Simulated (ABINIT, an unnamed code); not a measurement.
# SF6 (Im-3m): Bethe-Salpeter spectra with ABINIT, part 3 of 3

Aim: the absorption spectrum of SF6 (Im-3m) with electron-hole interaction, and what each part of the kernel does.

ABINIT 10.8.3 and the unnamed code; LDA and many-body steps on it, plane waves. Known limits of the many-body steps: not at the basis limit; coarse k mesh; bindings not settled in the k mesh.

So far. Step 12 (Empty states on the mesh, 4×4×4 mesh, 43 bands): On this mesh the gap is 6.302 eV.

## 14. Window without empty bands

Level of this step: Bethe-Salpeter equation on LDA with a scissors shift, plane waves, norm-conserving pseudopotentials (ABINIT).

run.abi reads:

```
acell 3*1.0 Angstrom
rprim 
  -2.873504736200 2.873504736200 2.873504736200
  2.873504736200 -2.873504736200 2.873504736200
  2.873504736200 2.873504736200 -2.873504736200
ntypat 2
znucl 16 9
natom 7
typat 1 2 2 2 2 2 2
xred 
  0.000000000000 0.000000000000 0.000000000000
  0.725627210000 0.725627210000 0.000000000000
  0.274372790000 0.274372790000 0.000000000000
  0.000000000000 0.274372790000 0.274372790000
  0.000000000000 0.725627210000 0.725627210000
  0.725627210000 0.000000000000 0.725627210000
  0.274372790000 0.000000000000 0.274372790000
pp_dirpath "pseudos"
pseudos "S.upf, F.upf"
ecut 36
ngkpt 2 2 2
nshiftk 1
shiftk 0 0 0
kptopt 1
chksymbreak 0
istwfk *1
occopt 1
irdwfk 1
optdriver 99
bs_calctype 1
mbpt_sciss 5.978 eV
bs_loband 16
nband 24
bs_exchange_term 1
bs_coulomb_term 11
bs_coupling 0
bs_algorithm 1
bs_freq_mesh 0 15 0.1 eV
zcut 0.15 eV
ecuteps 3.6
ecutwfn 18
inclvkb 2
irdscr 1
indata_prefix "in"
outdata_prefix "out"
tmpdata_prefix "tmp"
```

Launch:

```console
$ OMP_NUM_THREADS=1 mpirun -n 4 abinit run.abi > log
```

Numbers of over 12 decimals in the logs are rounded to 6 here.

The program printed:

```text
.Version 10.8.3 of ABINIT. v10.8.2 released Aug 2026.

 Symmetries : space group Im -3 m (#229); Bravais cI (body-center cubic)
================================================================================
 Values of the parameters that define the memory need of the present run
     intxc =       0    ionmov =       0      iscf =       7    lmnmax =       6
     lnmax =       6     mgfft =      36  mpssoang =       3    mqgrid =    3001
     natom =       7  nloc_mem =       1    nspden =       1   nspinor =       1
    nsppol =       1      nsym =      48    n1xccc =    2501    ntypat =       2
    occopt =       1   xclevel =       1
-    mband =          24        mffmem =           1         mkmem =           1
       mpw =        2382          nfft =       46656          nkpt =           3
================================================================================
  Rough estimation (10% accuracy) of disk space for files :
================================================================================

--------------------------------------------------------------------------------
------------- Echo of variables that govern the present computation ------------
--------------------------------------------------------------------------------
 -outvars: echo values of preprocessed input variables --------
            acell      1.8897261259E+00  1.8897261259E+00  1.8897261259E+00 Bohr

     bs_algorithm           1
     bs_freq_mesh      0.00000000E+00  5.51239833E-01  3.67493222E-03 Hartree
        bs_loband          16
      chksymbreak           0
             ecut      1.80000000E+01 Hartree
          ecuteps      3.60000000E+00 Hartree
          ecutwfn      1.80000000E+01 Hartree
-          fftalg         312
           irdscr           1
[...]
- 16.00000   6.00000  180309                  znucl, zion, pspdat
12 -1012 2 -1 1132                            pspcod,pspxc,lmax,lloc,mmax
     nproj     2     2     2
  pspatm : epsatm=    8.64647033
         --- l  ekb(1:nproj) -->
[...]
pspatm: atomic psp has been read  and splines computed

- F Generated using ONCVPSP code by D. R. Hamann
-  9.00000   7.00000  201202                  znucl, zion, pspdat
12 -1012 2 -1 824                             pspcod,pspxc,lmax,lloc,mmax
     nproj     2     2     1
  pspatm : epsatm=    4.94580260
         --- l  ekb(1:nproj) -->
             0    6.487052    1.061847
             1   -4.029087   -1.312559
             2   -2.364936
 pspatm: atomic psp has been read  and splines computed

   1.83942172E+03                                ecore*ucvol(ha*bohr**3)
--------------------------------------------------------------------------------

 ==== K-mesh for the wavefunctions ====
 Number of points in the irreducible wedge :     3
 Reduced coordinates and weights :

     1)     0.00000000E+00  0.00000000E+00  0.00000000E+00       0.12500
     2)     5.00000000E-01  0.00000000E+00  0.00000000E+00       0.75000
     3)     5.00000000E-01  5.00000000E-01  5.00000000E-01       0.12500

 Together with 48 symmetry operations and time-reversal symmetry
 yields     8 points in the full Brillouin Zone.

 ==== Q-mesh for the screening function ====
 Number of points in the irreducible wedge :     3
 Reduced coordinates and weights :

     1)     0.00000000E+00  0.00000000E+00  0.00000000E+00       0.12500
     2)     5.00000000E-01  0.00000000E+00  0.00000000E+00       0.75000
     3)     5.00000000E-01  5.00000000E-01  5.00000000E-01       0.12500

 Together with 48 symmetry operations and time-reversal symmetry
 yields     8 points in the full Brillouin Zone.

--- !ERROR
message: |
    BSp%nbnds cannot be smaller than homo
    while BSp%nbnds = 24 and Dtset%nelect =    48.00

--- !ERROR
message: |
    BSp%nbnds cannot be smaller than homo
    while BSp%nbnds = 24 and Dtset%nelect =    48.00

--- from the log ---
BSp%nbnds cannot be smaller than homo
    while BSp%nbnds = 24 and Dtset%nelect =    48.00
```

The run stopped with an error.

The program's words: BSp%nbnds cannot be smaller than homo while BSp%nbnds = 24 and Dtset%nelect =    48.00

The fault put into this input: window without empty bands.

## 15. The runs together

```csv
run,mesh,transitions,broadening (eV),direct gap (eV),lowest state (eV),binding (eV),mesh cell's term (eV),tallest peak (eV),height
excitons,2×2×2,224,0.15,12.110,8.731,3.379,2.583,17.30,1.69
triplet (no exchange term),2×2×2,160,0.15,12.110,8.634,3.476,2.583,-,-
beyond Tamm-Dancoff,2×2×2,160,0.15,12.110,8.740,3.370,2.583,10.40,1.02
model screening,2×2×2,224,0.15,12.110,-,-,2.471,17.40,1.80
"denser, shifted k mesh (4×4×4)",4×4×4,2688,0.15,12.280,-,-,1.236,9.70,2.55
"denser, shifted k mesh (4×4×4)",4×4×4,2688,0.15,12.280,-,-,1.236,9.70,2.55
```

## 16. Results

| Quantity | Value |
| --- | --- |
| excitons | lowest state 8.731 eV (not settled in the k mesh) |
| triplet (no exchange term) | lowest state 8.634 eV (not settled in the k mesh) |
| beyond Tamm-Dancoff | lowest state 8.740 eV (not settled in the k mesh) |
| model screening | tallest peak 17.4 eV |
| denser, shifted k mesh (4×4×4) | tallest peak 9.7 eV |
| denser, shifted k mesh (4×4×4) | tallest peak 9.7 eV |

What this shows: On the 2×2×2 mesh the lowest exciton lies at 8.731 eV, 3.379 eV below the direct gap; one cell of the mesh carries a screened Coulomb term of 2.58 eV, so this binding is not shown settled. That state is dark or weak; the first strong one lies at 10.084 eV. Bindings below are those of the lowest state. Triplet (no exchange term), against «excitons (2×2×2)»: the lowest state moves by −0.097 eV (keys changed: bs_loband, bs_exchange_term and bs_freq_mesh). Triplets are dark. Beyond Tamm-Dancoff, against «excitons (2×2×2)»: the lowest state moves by +0.009 eV (keys changed: bs_loband, bs_coupling and bs_freq_mesh). Model screening, against «excitons (2×2×2)»: the tallest peak goes from 17.30 eV to 17.40 eV (keys changed: bs_coulomb_term, bs_algorithm, irdscr, mdf_epsinf, irdden, bs_haydock_niter and bs_haydock_tol). Denser, shifted k mesh (4×4×4), against «model screening (2×2×2)»: the tallest peak goes from 17.40 eV to 9.70 eV (keys changed: ngkpt, shiftk, kptopt, nband, ecuteps and the band window). Denser, shifted k mesh (4×4×4), against «denser, shifted k mesh (4×4×4)»: the tallest peak stays. For «beyond Tamm-Dancoff» the program prints the energy to 0.01 eV alone, so further digits and smaller shifts mean nothing. A rigid shift treats all transitions alike. In the G0W0 table the openings from the upper filled bands to the empty bands at the same k run from +5.15 to +5.98 eV (median +5.56), where the shift is +5.98 eV, so peaks stand off by such differences. Lines within a few meV of each other can be one level split by numerical noise, or distinct levels. Screening is static and electronic alone, and only transitions inside the band window count. The 2×2×2 mesh is coarse for this cell, which bears on the long-range parts of exchange and screening.

[Paths, hosts, dates, memory and timing lines, banners, echoed tables and standing remarks are left out of the program output.]

[Logs are printed without paths, hosts, clocks, repeated set-up lines and the standing remarks that a program may print on its own settings, such as how far it seeks lower states.]

[Runs of the session that timed out or met a known fault of the program may be left out.]

[Hosts, paths, dates, database ids (printed as entryN), source tags and the programs' standing remarks are cut or masked in the printed files.]

[G0W0 gaps are taken among the corrected bands and points alone; a level outside them can change the order at an edge.]

[Where the unnamed code stands beside ABINIT at settings called matched, ABINIT's density can come from a denser mesh and the files from another edition; pairs whose starting gaps differed by over 0.03 eV were left out, so agreement reads better than it is.]
